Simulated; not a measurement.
# LiF with a Li vacancy: spectral function in the small cell's zone, part 2 of 3

Wanted: the spectral function A(k,E) of LiF with a Li vacancy along the parent's path.

DFT, r2SCAN, plane-wave PAW, default files, scalar-relativistic.

So far. Step 2 (The host crystal): At -2.1 GPa the cell is away from the equilibrium volume of this level: left free, it would shrink.

## Step 4: Effective bands

The supercell folds the bands of 12 small cells together. Projecting each state on the small cell's wave vectors undoes that and gives the initial-state part of what angle-resolved photoemission maps, without matrix elements.

The input, input.yaml:

```yaml
crystal:
  lattice:
    - [-4.028, 0.0, 4.028]
    - [-4.028, 0.0, -4.028]
    - [-2.014, -6.042, 0.0]
  atoms:
    - { symbol: F, position: [0.4177988486, 0.4171226714, 0.3310549854] }
    - { symbol: F, position: [0.2602038872, 0.2397961128, 0.0], spin: 0.3 }
    - { symbol: F, position: [0.0828773286, 0.0822011514, 0.6689450146] }
    - { symbol: F, position: [0.4159323163, 0.9159323163, 0.3355506234] }
    - { symbol: F, position: [0.2611088145, 0.7611088145, -0.0024649073], spin: 0.3 }
    - { symbol: F, position: [0.0860017142, 0.5860017142, 0.6495480055], spin: 0.3 }
    - { symbol: F, position: [0.9139982858, 0.4139982858, 0.3504519945], spin: 0.3 }
    - { symbol: F, position: [0.7388911855, 0.2388911855, 0.0024649073], spin: 0.3 }
    - { symbol: F, position: [0.5840676837, 0.0840676837, 0.6644493766] }
    - { symbol: F, position: [0.9171226714, 0.9177988486, 0.3310549854] }
    - { symbol: F, position: [0.7397961128, 0.7602038872, 0.0], spin: 0.3 }
    - { symbol: F, position: [0.5822011514, 0.5828773286, 0.6689450146] }
    - { symbol: Li, position: [0.3286908324, 0.8286908324, 0.6691427087], spin: 0.3 }
    - { symbol: Li, position: [0.1652748547, 0.6652748547, 0.3199473041], spin: 0.3 }
    - { symbol: Li, position: [0.3276427133, 0.336251872, 0.671809339], spin: 0.3 }
    - { symbol: Li, position: [0.163748128, 0.1723572867, 0.328190661], spin: 0.3 }
    - { symbol: Li, position: [0.0, 0.0, 0.0], spin: 0.3 }
    - { symbol: Li, position: [0.836251872, 0.8276427133, 0.671809339], spin: 0.3 }
    - { symbol: Li, position: [0.6723572867, 0.663748128, 0.328190661], spin: 0.3 }
    - { symbol: Li, position: [0.5, 0.5, 0.0], spin: 0.3 }
    - { symbol: Li, position: [0.8347251453, 0.3347251453, 0.6800526959], spin: 0.3 }
    - { symbol: Li, position: [0.6713091676, 0.1713091676, 0.3308572913], spin: 0.3 }
    - { symbol: Li, position: [0.5, 0.0, 0.0] }
magnetization:
  spin_polarized: true
kpoints:
  mp_grid: { grid: [4, 4, 4] }
scf:
  occupations: { method: fermi_dirac, width: 0.02 }
  n_extra_bands: 17
hamiltonian:
  xc: r2scan
  pseudopotentials: { kind: paw }
output:
  forces: true
  stress: true
  dos:
    projected:
      site_lists:
        F: [0, 1, 2, 3, 4, 5, 6, 7, 8, 9, 10, 11]
        Li: [12, 13, 14, 15, 16, 17, 18, 19, 20, 21, 22]
    de: 0.05
    e_range: [-30, 12]
    method: { smearing: { sigma: 0.1, scheme: gaussian } }
  eigenstates:
    kpoints:
      - [0.0, 0.0, 0.0]
      - [0.0, 0.0, -0.15]
      - [0.0, 0.0, -0.3]
      - [0.0, 0.0, -0.45]
      - [0.0, 0.0, 0.4]
      - [0.0, 0.0, 0.25]
      # [... 33 more points ...]
      - [-0.25, -0.25, 0.375]
      - [-0.125, -0.125, 0.4375]
    e_range: [-9.0, 7.0]
    unfold: { supercell_matrix: [[2, 0, -2], [0, -2, 0], [-1, 1, -2]] }
```

Command:

```bash
$ dft run input.yaml --threads 8 --pin off --max-ram 12288MiB --backend cpu --events-out ev --progress --plain --runs-dir out
```

Numbers of over 12 decimals in the logs are rounded to 6 here.

What it wrote:

```text
[...]
Crystal: 23 atoms, lattice volume = 196.060 Å³
Basis set: ecut = 500 eV, 5015 PW (Γ), exchange–correlation on 180×180×192 points (64 copies of the dense FFT grid, shifted against one another)
Bands: 76, of which v1, the nominal top of the filled ones, is band 59 counted from 1 (58 counted from 0)
Symmetry: 4 space group operations
[...]
k-points: 24 of 64
[...]
Starting moments: Σ|m| = 4.8 μB on 16 of 23 sites
[...]
SCF iter   1: F=—  HF=-12004.158325 eV  |F-HF|=—  |Δ(HF+E_count)|=         —  Δρ=5.90e-2 (↑2.19e-2 ↓5.90e-2)  dr2=4.56e0  dr2_τ=8.07e-2  dr2_m=1.99e0  M=1.000 μB ∫|m|=1.170 μB  β_m=0.30  ethr=3.10e-3  ⟨swp⟩=7.2  Hψ=14803  notcnv=0  defer=94
[...]
SCF iter  23: F=-12007.473936 eV  HF=-12007.473936 eV  |F-HF|=9.40e-8  |Δ(HF+E_count)|=   2.20e-7  Δρ=4.13e-6 (↑4.06e-6 ↓4.13e-6)  dr2=5.84e-8  dr2_τ=1.53e-9  dr2_m=2.60e-10  M=1.000 μB ∫|m|=1.085 μB  ethr=8.55e-11  ⟨swp⟩=13.3  Hψ=17920  notcnv=0
SCF 1 converged in 23 iterations: F = -12007.473936 eV  dr2 = 5.84e-8
[...]
this state was not tested for a lower state beside it, because the mixer in use, unlike msr1, does not test its closes by its own steps (another_mixer; see scf.mixing.algorithm and scf.lower_state_search)
NSCF: frozen V_eff on 41 k-points
SCF converged after 23 iterations
Magnetization: 1.0000 μB (59.0000 up, 58.0000 down)
Absolute magnetization: 1.0852 μB (∫|ρ↑−ρ↓|, with the PAW one-centre terms)
[...]
Per-site moments (μB) at R_I (Å): [(0.031278, 0.825098), (0.127343, 0.796866), (0.031278, 0.825098), (0.048468, 0.831518), (0.123662, 0.795931), (0.129410, 0.813236), (0.129410, 0.813236), (0.123662, 0.795931), (0.048468, 0.831518), (0.031278, 0.825098), (0.127343, 0.796866), (0.031278, 0.825098), (-0.000683812, 0.819881), (-0.000721247, 0.805148), (-0.000772761, 0.818369), (-0.000772761, 0.818369), (-0.000970647, 0.825098), (-0.000772761, 0.818369), (-0.000772761, 0.818369), (-0.000970647, 0.825098), (-0.000721247, 0.805148), (-0.000683812, 0.819881), (-0.000398979, 0.795931)]
Free energy (F): -12007.473936 eV
[...]
Internal energy: -12007.456994 eV  (E = F + TS)
E sigma→0 (E₀):  -12007.465465 eV
Entropy (-TS):   -0.016943 eV (-0.737 meV/atom)
Fermi energy:    -0.028433 eV
[...]
--- Forces (eV/Å), atoms counted from 1 ---
  atom   1  F     -0.00068600     0.00008131     0.00139827
  atom   2  F      0.00000000     0.00000000     0.00572947
  atom   3  F      0.00068600    -0.00008131     0.00139827
  atom   4  F     -0.00342843     0.00344605     0.00000000
  atom   5  F     -0.00543706     0.00277236     0.00000000
  atom   6  F     -0.00674655     0.00174820     0.00000000
  atom   7  F      0.00674655    -0.00174820     0.00000000
  atom   8  F      0.00543706    -0.00277236     0.00000000
  atom   9  F      0.00342843    -0.00344605     0.00000000
  atom  10  F     -0.00068600     0.00008131    -0.00139827
  atom  11  F      0.00000000     0.00000000    -0.00572947
  atom  12  F      0.00068600    -0.00008131    -0.00139827
  atom  13  Li     0.00319243     0.00198698     0.00000000
  atom  14  Li     0.00215253    -0.00394431     0.00000000
  atom  15  Li    -0.00079206     0.00005454    -0.00076334
  atom  16  Li     0.00079206    -0.00005454    -0.00076334
  atom  17  Li     0.00000000     0.00000000     0.00000000
  atom  18  Li    -0.00079206     0.00005454     0.00076334
  atom  19  Li     0.00079206    -0.00005454     0.00076334
  atom  20  Li     0.00000000    -0.00000000     0.00000000
  atom  21  Li    -0.00215253     0.00394431     0.00000000
  atom  22  Li    -0.00319243    -0.00198698     0.00000000
  atom  23  Li     0.00000000     0.00000000     0.00000000
  max |Σ_I F_I| component: 8.67e-19 eV/Å
--- Stress (GPa, compression-positive) ---
       -1.712418      -0.314381       0.000000
       -0.314390      -1.541834       0.000000
        0.000000       0.000000      -1.648147
  P = ⅓ Tr σ = -1.6341 GPa (-16.341 kbar)
--- Band table (eV; the first three rows and the last of 48) ---
  k-point 0 ↑: bands = [... 55 lower, -0.4126, -0.2304, -0.2141, -0.2063, 10.0341, 11.9966, 12.2542, 12.7148, ... 13 higher]
  k-point 1 ↑: bands = [... 55 lower, -0.4383, -0.3898, -0.2732, -0.2709, 10.3276, 12.1550, 12.2554, 12.4480, ... 13 higher]
  k-point 2 ↑: bands = [... 55 lower, -0.3964, -0.3957, -0.3951, -0.3921, 11.0999, 11.2185, 11.9914, 12.2869, ... 13 higher]
  k-point 23 ↓: bands = [... 55 lower, -0.2614, -0.2533, -0.2000, 0.0238, 12.2228, 12.6223, 12.6759, 12.7443, ... 13 higher]
```

It took 81 s on 8 threads of Arm Neoverse N1, shared host; peak memory 1.9 GiB; 10 min of CPU time.

Numbers from this step:

```
Fermi energy                                   : -0.02843 eV
pressure                                       : -1.634 GPa
zero of energy                                 : Fermi level
share of occupied states in no projected shell : 0.0056 of the occupied states in the window
DOS at the Fermi level                         : 10.25 states/eV/cell
```

A(k,E), total, spin up over k along the path and E. Zero: Fermi level.

Ten even steps from '_' (0.00 eV⁻¹) to '@' (2.29 eV⁻¹), each cell a mean:
```
____________________________________________________________
____________________________________________________________
____________________________________________________________
____________________________________________________________
____________________________________________________________
____________________________________________________________
____________________________________________________________
____________________________________________________________
____________________________________________________________
@@##--..________________..::--++##@@##++==--::::..__________
++##@@%%##==--::::----======**%%**++##**++**####**==--::::::
____::==--++######++==::--====::____..--::......------==####
______..--::......::==##**--..__________----....::++##++....
________..--------==--..__________________::--==--::::--==--
____________......______________________________________....
____________________________________________________________
____________________________________________________________
____________________________________________________________
____________________________________________________________
____________________________________________________________
____________________________________________________________
____________________________________________________________
```
Columns: k along the path (Å⁻¹) from 0 to 7.00 (not evenly spaced); rows upwards: E (eV) from -8.7 to 6.7.

A(k,E), total, spin dn over k along the path and E. Zero: Fermi level.

Values in eV⁻¹, 12 rows by 16 columns, each cell a mean:
```
0.00 0.00 0.00 0.00 0.00 0.00 0.00 0.00 0.00 0.00 0.00 0.00 0.00 0.00 0.00 0.00
0.01 0.01 0.01 0.01 0.00 0.00 0.01 0.01 0.01 0.01 0.01 0.01 0.01 0.01 0.00 0.00
0.02 0.01 0.01 0.01 0.01 0.01 0.01 0.01 0.01 0.02 0.01 0.01 0.01 0.01 0.01 0.01
0.04 0.03 0.02 0.02 0.02 0.02 0.02 0.03 0.03 0.04 0.03 0.03 0.02 0.02 0.01 0.02
0.31 0.15 0.07 0.05 0.05 0.05 0.07 0.13 0.25 0.32 0.21 0.15 0.12 0.06 0.04 0.05
1.71 1.61 1.13 0.82 0.68 0.66 0.75 1.20 1.72 1.70 1.49 1.24 1.22 0.77 0.61 0.69
0.12 0.39 0.73 0.65 0.80 0.97 1.19 0.79 0.18 0.13 0.44 0.49 0.32 0.99 1.11 0.78
0.03 0.05 0.26 0.64 0.64 0.50 0.18 0.07 0.04 0.03 0.05 0.31 0.53 0.37 0.42 0.64
0.01 0.02 0.03 0.05 0.05 0.04 0.03 0.02 0.01 0.01 0.02 0.03 0.03 0.03 0.04 0.05
0.01 0.01 0.01 0.02 0.02 0.01 0.01 0.01 0.01 0.01 0.01 0.01 0.01 0.01 0.01 0.02
0.00 0.00 0.01 0.01 0.01 0.01 0.01 0.01 0.00 0.00 0.00 0.01 0.01 0.01 0.01 0.01
0.00 0.00 0.00 0.00 0.00 0.00 0.00 0.00 0.00 0.00 0.00 0.00 0.00 0.00 0.00 0.00
```
Columns: k along the path (Å⁻¹) from 0 to 7.00 (not evenly spaced); rows upwards: E (eV) from -8.7 to 6.7.

Peaks of A(k,E) at the labelled points: for each region the eleven nearest the zero at most, each over 6 % of that point's highest, less those above the energy where the solved bands run out; weight and spread sum the levels within three half widths or 0.3 eV, so near peaks share levels. Peaks of the spectral function:

| point | weight on | E (eV) | A (1/eV) | weight near the peak | rms spread of levels (eV) |
| --- | --- | --- | --- | --- | --- |
| Γ | total | -0.12 | 6.853 | 5.812 | 0.143 |
| X | total | -3 | 2.915 | 1.95 | 0.071 |
| X | total | -1.08 | 5.088 | 3.861 | 0.11 |
| U | total | -2.54 | 2.781 | 2.017 | 0.123 |
| U | total | -1.66 | 2.803 | 2.078 | 0.199 |
| U | total | -0.86 | 2.717 | 2.514 | 0.269 |
| K | total | -2.54 | 2.935 | 2.005 | 0.13 |
| K | total | -1.66 | 2.756 | 2.061 | 0.178 |
| K | total | -0.84 | 2.856 | 2.073 | 0.145 |
| L | total | -2.62 | 2.731 | 1.96 | 0.099 |
| L | total | -0.38 | 5.119 | 3.948 | 0.148 |
| W | total | -2.16 | 4.873 | 3.872 | 0.15 |
| W | total | -0.9 | 2.568 | 2.057 | 0.17 |

The DOS has structure finer than the step of the table below, so its rows give means over 1 eV, whole bins alone (the curve runs from -23.1 to 11.9 eV). Peaks (eV: height): total -20.7: 44.3, -2.4: 29.6, -0.6: 44.9; F 2p -2.4: 28.1, -0.6: 44.5; Li 2s -21.0: 2.51, -2.3: 1.22, 11.2: 1.51, 11.5: 2.58; Li 2p* -2.4: 0.229, -0.9: 0.276, 11.5: 0.237; F 2s -20.7: 43.2.

* holds the states left over by the projection beside any projected weight of its own. DOS against E, zero at the Fermi level; means over each step; values in states/eV/cell:

```csv
E (eV),total,F 2p,Li 2s,Li 2p*,F 2s
-22,0.00222,0,5.8e-4,0,0.00164
-21,21.6,0.0152,1.25,0,20.3
-20,2.38,0.00129,0.0243,0,2.35
-19,0,0,0,0,0
-18,0,0,0,0,0
-17,0,0,0,0,0
-16,0,0,0,0,0
-15,0,0,0,0,0
-14,0,0,0,0,0
-13,0,0,0,0,0
-12,0,0,0,0,0
-11,0,0,0,0,0
-10,0,0,0,0,0
-9,0,0,0,0,0
-8,0,0,0,0,0
-7,0,0,0,0,0
-6,0,0,0,0,0
-5,0,0,0,0,0
-4,0,0,0,0,0
-3,4.92,4.73,0.129,0.0581,0.00632
-2,21.3,20.2,0.829,0.173,0.0823
-1,31.2,30.7,0.206,0.242,0.0414
0,14.6,14.5,0.0175,0.0642,0.00488
1,0,0,0,0,0
2,0,0,0,0,0
3,0,0,0,0,0
4,0,0,0,0,0
5,0,0,0,0,0
6,0,0,0,0,0
7,0,0,0,0,0
8,0,0,0,0,0
9,0,0,0,0,0
10,0.235,0.00498,0.166,0.00316,0.0608
11,1.48,0.0813,1.05,0.0612,0.290
```

Sums over each group's atoms; a table of it gives point samples, which can step over narrow peaks. DOS of the group against E, zero at the Fermi level; values in states/eV:

```csv
E (eV),F: F 2p,Li: Li 2s,F: F 2s
-22,0,0,0
-21,0.0150,2.34,20.6
-20,0,0,0
-19,0,0,0
-18,0,0,0
-17,0,0,0
-16,0,0,0
-15,0,0,0
-14,0,0,0
-13,0,0,0
-12,0,0,0
-11,0,0,0
-10,0,0,0
-9,0,0,0
-8,0,0,0
-7,0,0,0
-6,0,0,0
-5,0,0,0
-4,0,0,0
-3,1.62,0.00911,0.00120
-2,16.7,0.797,0.0934
-1,28.9,0.207,0.0407
0,9.80,0.00792,0.00220
1,0,0,0
2,0,0,0
3,0,0,0
4,0,0,0
5,0,0,0
6,0,0,0
7,0,0,0
8,0,0,0
9,0,0,0
10,1.3e-4,0.0576,0.0226
11,0.0598,0.777,0.222
```

Simulated valence spectra by photon energy, shown to 13 eV, since a deeper line would dwarf them at some energies; the 100 % can be that line's tail at the edge; this run's widths, added to any smearing of the DOS itself: Gaussian 0.35 eV, Lorentzian 0.2 eV plus 0.08 an eV of depth. Intensity against binding energy, zero at the Fermi level; values in % of the maximum within 13 eV:

| binding energy (eV) | 21.2 eV | 150 eV | 1253.6 eV | 1486.7 eV | 5950 eV |
| --- | --- | --- | --- | --- | --- |
| -1.0 | 2.45 | 2.49 | 2.77 | 2.82 | 3.79 |
| -0.5 | 5.53 | 5.57 | 5.86 | 5.91 | 6.89 |
| 0.0 | 33.3 | 33.3 | 33.5 | 33.5 | 34.0 |
| 0.5 | 96.4 | 96.4 | 96.4 | 96.4 | 96.2 |
| 1.0 | 80.3 | 80.3 | 80.8 | 80.9 | 82.6 |
| 1.5 | 54.7 | 54.8 | 56.0 | 56.2 | 60.2 |
| 2.0 | 51.2 | 51.1 | 52.6 | 52.8 | 57.6 |
| 2.5 | 45.2 | 45.1 | 46.0 | 46.1 | 49.0 |
| 3.0 | 14.3 | 14.4 | 14.9 | 15.0 | 16.7 |
| 3.5 | 4.22 | 4.27 | 4.75 | 4.84 | 6.47 |
| 4.0 | 2.07 | 2.14 | 2.63 | 2.72 | 4.39 |
| 4.5 | 1.29 | 1.36 | 1.87 | 1.97 | 3.72 |
| 5.0 | 0.891 | 0.969 | 1.51 | 1.61 | 3.46 |
| 5.5 | 0.659 | 0.742 | 1.32 | 1.43 | 3.38 |
| 6.0 | 0.508 | 0.598 | 1.21 | 1.33 | 3.41 |
| 6.5 | 0.405 | 0.502 | 1.16 | 1.28 | 3.51 |
| 7.0 | 0.331 | 0.435 | 1.14 | 1.27 | 3.66 |
| 7.5 | 0.276 | 0.388 | 1.14 | 1.29 | 3.86 |
| 8.0 | 0.234 | 0.354 | 1.17 | 1.32 | 4.10 |
| 8.5 | 0.201 | 0.331 | 1.21 | 1.38 | 4.39 |
| 9.0 | 0.174 | 0.316 | 1.28 | 1.46 | 4.72 |
| 9.5 | 0.153 | 0.308 | 1.35 | 1.55 | 5.11 |
| 10.0 | 0.135 | 0.304 | 1.45 | 1.66 | 5.56 |
| 10.5 | 0.120 | 0.307 | 1.56 | 1.80 | 6.08 |
| 11.0 | 0.108 | 0.314 | 1.70 | 1.96 | 6.69 |
| 11.5 | - | 0.326 | 1.87 | 2.16 | 7.40 |
| 12.0 | - | 0.343 | 2.06 | 2.39 | 8.24 |
| 12.5 | - | 0.367 | 2.30 | 2.66 | 9.24 |

Maxima picked by a test of local sharpness, so broad peaks and shoulders can be missing; peaks within 0.45 eV of a curve's cut are left out. Valence peaks, by row:

| photon energy (eV) | binding energy (eV) | height (% of the maximum within 13 eV) | main shell | its share (%) |
| --- | --- | --- | --- | --- |
| 21.2 | 2.25 | 53.63 | F 2p | 99.23 |
| 21.2 | 0.6 | 100 | F 2p | 99.91 |
| 150 | 20.75 | 21.5 | F 2s | 99.59 |
| 150 | 2.25 | 53.52 | F 2p | 99.39 |
| 150 | 0.6 | 100 | F 2p | 99.86 |
| 1254 | 20.75 | 166 | F 2s | 99.93 |
| 1254 | 2.2 | 54.76 | F 2p | 96.29 |
| 1254 | 0.6 | 100 | F 2p | 99.05 |
| 1487 | 20.75 | 193.4 | F 2s | 99.94 |
| 1487 | 2.2 | 55 | F 2p | 95.73 |
| 1487 | 0.6 | 100 | F 2p | 98.9 |
| 5950 | 20.75 | 685.1 | F 2s | 99.97 |
| 5950 | 2.2 | 59.26 | F 2p | 86.37 |
| 5950 | 0.65 | 100 | F 2p | 95.98 |

(Part 2 of 3 ends here.)

[Logs are printed without paths, hosts, clocks, repeated set-up lines and the standing remarks that a program may print on its own settings, such as how far it seeks lower states.]

[Hosts, paths, dates, database ids (printed as entryN), source tags and the programs' standing remarks are cut or masked in the printed files.]

[Maps of the electrostatic potential energy from the program leave out the sawtooth potential of an applied field or a dipole correction, so their vacuum need not be flat; work functions include it.]
